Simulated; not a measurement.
# The substitutional impurity C_Sr in SrO (Fm-3m) at charge 0

How does the lattice of SrO (Fm-3m) respond to C_Sr at charge 0, and which states lie at the filling edge? The model is a cell of 54 host atoms with 1 Sr taken out and 1 C put in.

Program: an electronic-structure code. Level of theory: plane-wave PAW DFT, r2SCAN; relaxation and single points of a defect supercell. Results are calculated unless marked as measured.

**1. The starting structure**

The cell holds 54 atoms: 26 Sr, 27 O and 1 C. Cell: a = 10.947 Å, b = 10.947 Å, c = 10.947 Å, α = 60.0°, β = 60.0°, γ = 60.0°. It derives from SrO (space group Fm-3m). Nearest the centre at fractional (0.500, 0.500, 0.500): C27 at 0.00 Å, O30 at 2.58 Å, O36 at 2.58 Å, O52 at 2.58 Å, O48 at 2.58 Å, O46 at 2.58 Å, O34 at 2.58 Å, Sr11 at 3.65 Å.

As a file:

```xyz
54
Lattice="0.0000 7.7404 7.7404 7.7404 0.0000 7.7404 7.7404 7.7404 0.0000" Properties=species:S:1:pos:R:3 pbc="T T T"
Sr    2.5801    2.5801    2.5801
O     0.0000    0.0000    0.0000
Sr    5.1603    5.1603    2.5801
O     2.5801    2.5801    0.0000
Sr    7.7404    7.7404    2.5801
O     5.1603    5.1603    0.0000
Sr    5.1603    2.5801    5.1603
O     2.5801    0.0000    2.5801
Sr    7.7404    5.1603    5.1603
O     5.1603    2.5801    2.5801
Sr   10.3205    7.7404    5.1603
O     7.7404    5.1603    2.5801
Sr    7.7404    2.5801    7.7404
O     5.1603    0.0000    5.1603
Sr   10.3205    5.1603    7.7404
O     7.7404    2.5801    5.1603
Sr   12.9007    7.7404    7.7404
O    10.3205    5.1603    5.1603
Sr    2.5801    5.1603    5.1603
O     0.0000    2.5801    2.5801
Sr    5.1603    7.7404    5.1603
O     2.5801    5.1603    2.5801
Sr    7.7404   10.3205    5.1603
O     5.1603    7.7404    2.5801
Sr    5.1603    5.1603    7.7404
O     2.5801    2.5801    5.1603
C     7.7404    7.7404    7.7404
O     5.1603    5.1603    5.1603
Sr   10.3205   10.3205    7.7404
O     7.7404    7.7404    5.1603
Sr    7.7404    5.1603   10.3205
O     5.1603    2.5801    7.7404
Sr   10.3205    7.7404   10.3205
O     7.7404    5.1603    7.7404
Sr   12.9007   10.3205   10.3205
O    10.3205    7.7404    7.7404
Sr    2.5801    7.7404    7.7404
O     0.0000    5.1603    5.1603
Sr    5.1603   10.3205    7.7404
O     2.5801    7.7404    5.1603
Sr    7.7404   12.9007    7.7404
O     5.1603   10.3205    5.1603
Sr    5.1603    7.7404   10.3205
O     2.5801    5.1603    7.7404
Sr    7.7404   10.3205   10.3205
O     5.1603    7.7404    7.7404
Sr   10.3205   12.9007   10.3205
O     7.7404   10.3205    7.7404
Sr    7.7404    7.7404   12.9007
O     5.1603    5.1603   10.3205
Sr   10.3205   10.3205   12.9007
O     7.7404    7.7404   10.3205
Sr   12.9007   12.9007   12.9007
O    10.3205   10.3205   10.3205
```

Screening for the image-charge correction: ε∞ = 3.86, ε0 = 21.43, computed on the host (DFPT, PBEsol, on the r2SCAN cell), and a cell off the functional's own equilibrium shifts the ionic part.

The cell's shortest repeat is 10.9 Å.

**2. Relaxation, r2SCAN**

Random displacements of about 0.05 Å break the site symmetry at the start, so that the relaxation can reach a distorted minimum if there is one. Forces are taken at one point at (¼, ¼, ¼).

q0.relax/input.yaml

```yaml
crystal:
  lattice:
    - [0.0, 2.58013597, 2.58013597]
    - [2.58013597, 0.0, 2.58013597]
    - [2.58013597, 2.58013597, 0.0]
  atoms:
    - { symbol: Sr, position: [0.5, 0.5, 0.5] }
    - { symbol: O, position: [0.0, 0.0, 0.0] }
  supercell: [3, 3, 3]
  defects: [{ substitution: { at: 26, symbol: C } }]
basis:
  ecutwfc: 500
  xc_grid: 2
hamiltonian:
  xc: r2scan
  pseudopotentials: { kind: paw, paw: { folder: soft_1 } }
kpoints:
  mp_grid: { grid: [1, 1, 1], shift: [0.25, 0.25, 0.25] }
scf:
  occupations: { method: fixed }
  max_iter: 80
output:
  forces: true
  charged_corrections: { epsilon: 3.86, static_epsilon: 21.43 }
relax:
  f_tol: 0.02
  max_steps: 80
  random_displacement: { amplitude: 0.05, seed: 3466 }
checkpoint:
  write: "../q0.relax.run"
  compress: false
  write_wavefunctions: true
  write_every: 100000
```

Started as:

```console
> dft run input.yaml --threads 8 --pin off --max-ram 15073MiB --backend cpu --events-out ev --progress --plain --runs-dir out
```

Numbers of over 12 decimals in the logs are rounded to 6 here.

Output:

```text
[... repeated set-up lines and file paths are left out, and long positions are rounded to six places ...]
Engine: dft, aarch64-unknown-linux-gnu
Pseudopotentials: kind: paw
Pseudopotential: Sr, paw, valence charge 10, recommended cutoff 500 eV (meta_gga), soft_1/Sr.paw
Pseudopotential: O, paw, valence charge 6, recommended cutoff 500 eV (meta_gga), soft_1/O.paw
Pseudopotential: C, paw, valence charge 4, recommended cutoff 500 eV (meta_gga), soft_1/C.paw
Functional definition: r2SCAN
  parameter k0 = 0.174
  parameter k1 = 0.065
  parameter a1 = 4.9479
  exchange = r2scan_x(k0 = k0, k1 = k1, a1 = a1)
  correlation = r2scan_c
Crystal: 54 atoms, lattice volume = 927.516 Å³
Basis set: ecut = 500 eV, 23505 PW (Γ), exchange–correlation on 160×160×160 points (8 copies of the dense FFT grid, shifted against one another)
Bands: 267, of which v1, the nominal top of the filled ones, is band 213 counted from 1 (212 counted from 0)
Symmetry: 1 space group operations
k-points: 1
Non-local potential: Sr, projectors of the file, l = 0: 3, l = 1: 2, l = 2: 2
Non-local potential: O, projectors of the file, l = 0: 2, l = 1: 2, l = 2: 1
Non-local potential: C, projectors of the file, l = 0: 2, l = 1: 2, l = 2: 1
PAW form: soft (Blöchl's): semilocal exchange-correlation on the pseudo side does not see the compensation charge
PAW frozen core: Sr, regenerated for the run's functional (the file was generated under x = pbe(κ = 0.804, μ = 0.219515), c = pbe(β = 0.066725))
PAW frozen core: O, regenerated for the run's functional (the file was generated under x = pbe(κ = 0.804, μ = 0.219515), c = pbe(β = 0.066725))
PAW frozen core: C, regenerated for the run's functional (the file was generated under x = pbe(κ = 0.804, μ = 0.219515), c = pbe(β = 0.066725))
PAW one-centre angular grid: Sr, 302 points (default); XC on 160 Gauss nodes
PAW one-centre angular grid: O, 302 points (default); XC on 160 Gauss nodes
PAW one-centre angular grid: C, 302 points (default); XC on 219 of its mesh's 2255 points in the sphere
Initial density: superposition of atomic densities (chi_scale 0.1, normalization cell, long waves kept (reshape's long-wave potential 0.31 eV rms))
Initial wavefunctions: pseudopotential atomic-orbital guess
Functional: x = r2scan, c = r2scan; τ floored in thin density (d = 2e-4 eV/Å³)
SCF iter   1: F=—  HF=-108124.154970 eV  |F-HF|=—  |Δ(HF+E_count)|=         —  Δρ=7.84e-2  dr2=7.79e1  dr2_τ=2.52e0  ethr=3.10e-3  ⟨swp⟩=14.0  Hψ=1308  notcnv=0  defer=54
preconditioner: auto → Resta (q_TF=auto, 2.396 Å⁻¹)  ε∞=3.2  [insulator: Δε(μ)=1.539 eV  Ē_g=15.980 eV  n_scr=180 (ndim 8)  ℏωp=23.6 eV  f_vac=0.000  ε∞_Penn≈3.2]
SCF iter   2: F=—  HF=-108113.869284 eV  |F-HF|=—  |Δ(HF+E_count)|=    1.03e1  Δρ=3.16e-2  dr2=1.27e1  dr2_τ=1.52e0  ethr=3.10e-3  ⟨swp⟩=6.0  Hψ=548  notcnv=0  defer=51
SCF iter   3: F=—  HF=-108113.783900 eV  |F-HF|=—  |Δ(HF+E_count)|=   8.54e-2  Δρ=2.39e-2  dr2=5.91e0  dr2_τ=6.05e-1  ethr=2.98e-3  ⟨swp⟩=3.0  Hψ=372  notcnv=0  defer=51
SCF iter   4: F=—  HF=-108114.116907 eV  |F-HF|=—  |Δ(HF+E_count)|=   3.33e-1  Δρ=1.38e-2  dr2=2.96e0  dr2_τ=2.81e-1  ethr=1.39e-3  ⟨swp⟩=4.0  Hψ=373  notcnv=0  defer=51
SCF iter   5: F=—  HF=-108113.967544 eV  |F-HF|=—  |Δ(HF+E_count)|=   1.49e-1  Δρ=3.99e-3  dr2=1.87e-1  dr2_τ=1.64e-2  ethr=6.96e-4  ⟨swp⟩=3.0  Hψ=308  notcnv=0  defer=51
SCF iter   6: F=—  HF=-108113.979821 eV  |F-HF|=—  |Δ(HF+E_count)|=   1.23e-2  Δρ=1.73e-3  dr2=2.35e-2  dr2_τ=2.71e-3  ethr=4.39e-5  ⟨swp⟩=3.0  Hψ=370  notcnv=0  defer=52
SCF iter   7: F=—  HF=-108113.986289 eV  |F-HF|=—  |Δ(HF+E_count)|=   6.47e-3  Δρ=1.03e-3  dr2=9.79e-3  dr2_τ=9.45e-4  ethr=5.52e-6  ⟨swp⟩=3.0  Hψ=306  notcnv=0  defer=52
SCF iter   8: F=—  HF=-108113.987475 eV  |F-HF|=—  |Δ(HF+E_count)|=   1.19e-3  Δρ=3.49e-4  dr2=8.61e-4  dr2_τ=9.39e-5  ethr=2.30e-6  ⟨swp⟩=2.0  Hψ=302  notcnv=0  defer=52
SCF iter   9: F=—  HF=-108113.987759 eV  |F-HF|=—  |Δ(HF+E_count)|=   2.84e-4  Δρ=7.63e-5  dr2=4.21e-5  dr2_τ=5.39e-6  ethr=2.02e-7  ⟨swp⟩=2.0  Hψ=300  notcnv=0  defer=52
SCF iter  10: F=—  HF=-108113.987790 eV  |F-HF|=—  |Δ(HF+E_count)|=   3.09e-5  Δρ=8.21e-5  dr2=6.49e-5  dr2_τ=5.32e-6  ethr=2.35e-9  ⟨swp⟩=5.0  Hψ=991  notcnv=0
SCF iter  11: F=—  HF=-108113.987783 eV  |F-HF|=—  |Δ(HF+E_count)|=   6.75e-6  Δρ=3.96e-5  dr2=1.33e-5  dr2_τ=1.46e-6  ethr=9.88e-9  ⟨swp⟩=2.0  Hψ=397  notcnv=0  defer=52
SCF iter  12: F=-108113.987780 eV  HF=-108113.987781 eV  |F-HF|=9.00e-7  |Δ(HF+E_count)|=   1.52e-6  Δρ=1.07e-5  dr2=1.25e-6  dr2_τ=1.14e-7  ethr=2.35e-9  ⟨swp⟩=4.0  Hψ=752  notcnv=0
SCF 1 converged in 12 iterations: F = -108113.987780 eV  dr2 = 1.25e-6
  greatest PAW one-centre occupation: 0.989 electrons in one spin orbital (limit 2), on the Sr atom at site 34 (counted from 0), in its partial waves of l = 0
relax step   1: F+E_penalty+E_count = -108113.98778044 eV  Δ(F+E_penalty+E_count) = +0.000e0 eV  max|allowed force component| = 8.008e-1 eV/Å  Δτ_max = 0.0000 Å  (12 SCF iters, dr2 threshold 1.00e-5 eV, accepted)
[... the SCF cycles and remarks between the steps are left out from here to the last step ...]
relax step   2: F+E_penalty+E_count = -108113.71010896 eV  Δ(F+E_penalty+E_count) = +2.777e-1 eV  max|allowed force component| = 1.142e0 eV/Å  Δτ_max = 0.1948 Å  (8 SCF iters, dr2 threshold 4.01e-5 eV, rejected (line search))
relax step   3: F+E_penalty+E_count = -108114.55169198 eV  Δ(F+E_penalty+E_count) = -5.639e-1 eV  max|allowed force component| = 4.668e-1 eV/Å  Δτ_max = 0.0951 Å  (12 SCF iters, accepted)
relax step   4: F+E_penalty+E_count = -108114.71693071 eV  Δ(F+E_penalty+E_count) = -1.652e-1 eV  max|allowed force component| = 8.334e-1 eV/Å  Δτ_max = 0.0958 Å  (8 SCF iters, dr2 threshold 1.36e-5 eV, accepted)
relax step   5: F+E_penalty+E_count = -108115.03761001 eV  Δ(F+E_penalty+E_count) = -3.207e-1 eV  max|allowed force component| = 1.522e0 eV/Å  Δτ_max = 0.1453 Å  (7 SCF iters, dr2 threshold 1.00e-4 eV, accepted)
relax step   6: F+E_penalty+E_count = -108115.75623067 eV  Δ(F+E_penalty+E_count) = -7.186e-1 eV  max|allowed force component| = 2.843e0 eV/Å  Δτ_max = 0.1948 Å  (7 SCF iters, dr2 threshold 1.00e-4 eV, accepted)
relax step   7: F+E_penalty+E_count = -108117.21475210 eV  Δ(F+E_penalty+E_count) = -1.459e0 eV  max|allowed force component| = 4.681e0 eV/Å  Δτ_max = 0.1991 Å  (7 SCF iters, dr2 threshold 1.00e-4 eV, accepted)
relax step   8: F+E_penalty+E_count = -108118.31589501 eV  Δ(F+E_penalty+E_count) = -1.101e0 eV  max|allowed force component| = 4.854e0 eV/Å  Δτ_max = 0.1949 Å  (7 SCF iters, dr2 threshold 1.00e-4 eV, accepted)
relax step   9: F+E_penalty+E_count = -108118.94977797 eV  Δ(F+E_penalty+E_count) = -6.339e-1 eV  max|allowed force component| = 9.395e-1 eV/Å  Δτ_max = 0.2000 Å  (7 SCF iters, dr2 threshold 1.00e-4 eV, accepted)
relax step  10: F+E_penalty+E_count = -108119.10470055 eV  Δ(F+E_penalty+E_count) = -1.549e-1 eV  max|allowed force component| = 5.700e-1 eV/Å  Δτ_max = 0.0560 Å  (6 SCF iters, dr2 threshold 5.52e-5 eV, accepted)
relax step  11: F+E_penalty+E_count = -108119.24947032 eV  Δ(F+E_penalty+E_count) = -1.448e-1 eV  max|allowed force component| = 3.107e-1 eV/Å  Δτ_max = 0.2000 Å  (7 SCF iters, dr2 threshold 2.03e-5 eV, accepted)
relax step  12: F+E_penalty+E_count = -108119.27597660 eV  Δ(F+E_penalty+E_count) = -2.651e-2 eV  max|allowed force component| = 8.186e-2 eV/Å  Δτ_max = 0.1171 Å  (6 SCF iters, dr2 threshold 2.87e-5 eV, accepted)
relax step  13: F+E_penalty+E_count = -108119.28310558 eV  Δ(F+E_penalty+E_count) = -7.129e-3 eV  max|allowed force component| = 1.559e-2 eV/Å  Δτ_max = 0.0153 Å  (7 SCF iters, dr2 threshold 4.65e-7 eV, accepted)
iter 1 solved again at ethr=1.73e-11 eV; its pass at ethr=3.10e-3 eV (dr2=7.39e-8 eV) is discarded
SCF iter   1: F=—  HF=-108119.283106 eV  |F-HF|=—  |Δ(HF+E_count)|=         —  Δρ=3.58e-6  dr2=7.37e-8  dr2_τ=6.54e-9  ethr=1.73e-11  ⟨swp⟩=1.0  Hψ=645  notcnv=0  defer=48
SCF iter   2: F=-108119.283106 eV  HF=-108119.283106 eV  |F-HF|=1.68e-8  |Δ(HF+E_count)|=   2.86e-8  Δρ=2.05e-6  dr2=2.72e-8  dr2_τ=2.17e-9  ethr=1.73e-11  ⟨swp⟩=4.0  Hψ=779  notcnv=0
SCF 14 converged in 2 iterations: F = -108119.283106 eV  dr2 = 2.72e-8
relax step  14: F+E_penalty+E_count = -108119.28310559 eV  Δ(F+E_penalty+E_count) = -1.145e-8 eV  max|allowed force component| = 1.553e-2 eV/Å  Δτ_max = 0.0000 Å  (2 SCF iters, accepted)
NSCF: frozen V_eff on 1 k-points
the band table was solved once a step of the walk had ended and its energy, with any forces and stress, was formed, with the checks that follow a solve (1420 applications of the Hamiltonian). They found nothing against the state; [...]
iter 1 solved again at ethr=6.40e-12 eV; its pass at ethr=3.10e-3 eV (dr2=2.73e-8 eV) is discarded
SCF iter   1: F=—  HF=-108119.283106 eV  |F-HF|=—  |Δ(HF+E_count)|=         —  Δρ=2.05e-6  dr2=2.72e-8  dr2_τ=2.17e-9  ethr=6.40e-12  ⟨swp⟩=3.0  Hψ=945  notcnv=0
SCF iter   2: F=-108119.283106 eV  HF=-108119.283106 eV  |F-HF|=7.31e-9  |Δ(HF+E_count)|=   1.25e-8  Δρ=1.23e-6  dr2=1.12e-8  dr2_τ=7.12e-10  ethr=6.38e-12  ⟨swp⟩=3.0  Hψ=671  notcnv=0
SCF 15 converged in 2 iterations: F = -108119.283106 eV  dr2 = 1.12e-8
NSCF: frozen V_eff on 1 k-points
the band table was solved once a step of the walk had ended and its energy, with any forces and stress, was formed, with the checks that follow a solve (946 applications of the Hamiltonian). They found nothing against the state; [...]
SCF converged after 2 iterations
Free energy (F): -108119.283106 eV
Harris-Foulkes:  -108119.283106 eV  (|F-HF|=7.31e-9)
Internal energy: -108119.283106 eV  (E = F + TS)
E sigma→0 (E₀):  -108119.283106 eV
Fermi energy:    7.344161 eV
--- Per-component energies (eV) ---
  E_band       = -1983.538419
  E_kinetic    = 10791.884419
  E_local      = -24127.420950  (includes V_loc(G=0)·N_el)
  E_nonlocal   = 7468.852873
  E_hartree    = 6567.174965
  E_xc         = -6302.977208
  E_vxc        = -7331.985313  (∫ρ·V_xc dr)
  E_paw        = -75049.481208  (= ΣΔE_a)
  E_vpaw       = -2341.317806  (= ΣTr[D̂ρ^β])
  E_aug_tail   = 0.007235  (compensation charges beyond the density's cutoff)
  E_vtau       = 422.091137  (kinetic-family band-sum trace: ∫τ·v_τ [+ j·A + Jᵃ·Aᵃ] dr)
  E_ewald      = -27462.639105
  E_core_change = -4.684125  (= ΣΔE_core)
  E_smearing   = -0.000000  (= −TS)
  E_closure    = 0.000000  (closes the sum)
  Σ components = -108119.283106   (vs F -108119.283106, Δ=0.00e0)
--- Forces (eV/Å), atoms counted from 1 ---
  atom   1  Sr     0.00096105     0.00159249     0.00262766
  atom   2  O      0.00226334     0.00008966    -0.00144797
  [... 6 atoms left out ...]
  atom   9  Sr     0.00233265     0.00039992     0.00165448
  [... 1 atom left out ...]
  atom  11  Sr    -0.00020628     0.00009030     0.00092767
  [... 3 atoms left out ...]
  atom  15  Sr    -0.00106310     0.00000376    -0.00099622
  [... 11 atoms left out ...]
  atom  27  C      0.01251543    -0.00394276     0.00398478
  [... 2 atoms left out ...]
  atom  30  O     -0.00483973    -0.00036287     0.00107702
  [... 3 atoms left out ...]
  atom  34  O     -0.00709334    -0.00187008     0.00187565
  [... 1 atom left out ...]
  atom  36  O      0.00783367     0.00010626     0.00159891
  [... 9 atoms left out ...]
  atom  46  O     -0.01545715     0.00558926    -0.00231020
  [... 1 atom left out ...]
  atom  48  O     -0.00854443     0.00003777     0.00168444
  [... 3 atoms left out ...]
  atom  52  O     -0.00728753    -0.00053082     0.00372923
  [... 2 atoms left out ...]
  max |Σ_I F_I| component: 6.03e-3 eV/Å
--- Band table (eV) ---
  k-point 0: bands = ["-26.3241", "-26.2661", "-26.2532", "-26.2511", [... 259 left out ...] "15.2664", "15.3226", "15.3662", "15.4273"]
--- Relaxed structure (14 steps of the walk, 13 accepted, 0 SCFs on fresh bases) ---
  F+E_penalty+E_count = -108119.28310559 eV   max|allowed force component| = 1.553e-2 eV/Å
  atoms:
    - { symbol: Sr, position: [0.168118, 0.164909, 0.165797] }
    - { symbol: O, position: [-0.004398, 0.004034, 0.004785] }
    [... 6 atoms left out ...]
    - { symbol: Sr, position: [0.173116, 0.498536, 0.499334] }
    [... 1 atom left out ...]
    - { symbol: Sr, position: [0.179146, 0.499530, 0.821154] }
    [... 3 atoms left out ...]
    - { symbol: Sr, position: [0.179132, 0.820368, 0.500367] }
    [... 11 atoms left out ...]
    - { symbol: C, position: [0.536566, 0.463342, 0.464627] }
    [... 2 atoms left out ...]
    - { symbol: O, position: [0.324376, 0.317799, 0.676097] }
    [... 3 atoms left out ...]
    - { symbol: O, position: [0.324315, 0.675258, 0.318766] }
    [... 1 atom left out ...]
    - { symbol: O, position: [0.318012, 0.681487, 0.682346] }
    [... 9 atoms left out ...]
    - { symbol: O, position: [0.612595, 0.387473, 0.388207] }
    [... 1 atom left out ...]
    - { symbol: O, position: [0.681657, 0.317800, 0.675973] }
    [... 3 atoms left out ...]
    - { symbol: O, position: [0.681627, 0.675027, 0.318731] }
    [... 2 atoms left out ...]
```

Elapsed: 2.6 min, on 8 threads of Arm Neoverse V1, shared host; peak memory 2.3 GiB; 20 min of CPU time.

Relaxation path:

```tsv
step	energy less that of the first step (eV)	largest force component (eV/Å)
1	0.0000	0.8008
2	0.2777	1.1417
3	-0.5639	0.4668
4	-0.7292	0.8334
5	-1.0498	1.5217
6	-1.7685	2.8426
7	-3.2270	4.6810
8	-4.3281	4.8538
9	-4.9620	0.9395
10	-5.1169	0.5700
11	-5.2617	0.3107
12	-5.2882	0.0819
13	-5.2953	0.0156
14	-5.2953	0.0155
```

Relaxation step 2 was tried and not accepted.

The atoms that moved most (Å, from the sites as typed, ahead of the random displacement, the mean shift of all atoms taken out):

```tsv
atom	dx	dy	dz	length
O46	0.845	0.003	0.004	0.845
C27	-0.556	0.006	0.003	0.556
O36	0.238	0.000	0.000	0.238
O30	-0.046	0.001	-0.186	0.192
O48	-0.047	0.185	-0.001	0.191
O34	-0.045	-0.185	0.000	0.191
O52	-0.047	0.000	0.184	0.190
Sr25	0.019	-0.169	0.000	0.170
```

The largest force component ends at 0.0155 eV/Å, within the tolerance of 0.02 eV/Å. The energy fell by 5.30 eV, counted from the randomly displaced start.

Neighbours of C27 at the end:

```tsv
atom	distance (Å)
O46	1.179
O48	2.806
O52	2.808
O30	2.816
O34	2.819
O36	3.374
Sr39	3.398
Sr43	3.401
Sr21	3.405
Sr25	3.408
```

Among the atoms that came to bonding distance: O46–C27 1.18 Å (from 2.58).

(Part 1 of 2 ends here.)

[Logs are printed without paths, hosts, clocks, repeated set-up lines and the standing remarks that a program may print on its own settings, such as how far it seeks lower states.]

[Hosts, paths, dates, database ids (printed as entryN), source tags and the programs' standing remarks are cut or masked in the printed files.]

[A defect's name tells the site on which it was built; relaxed atoms can leave that site.]

[For some hosts the program warned that the k-mesh of the response run may be too coarse for force constants and the static dielectric constant; such warnings are not shown here.]
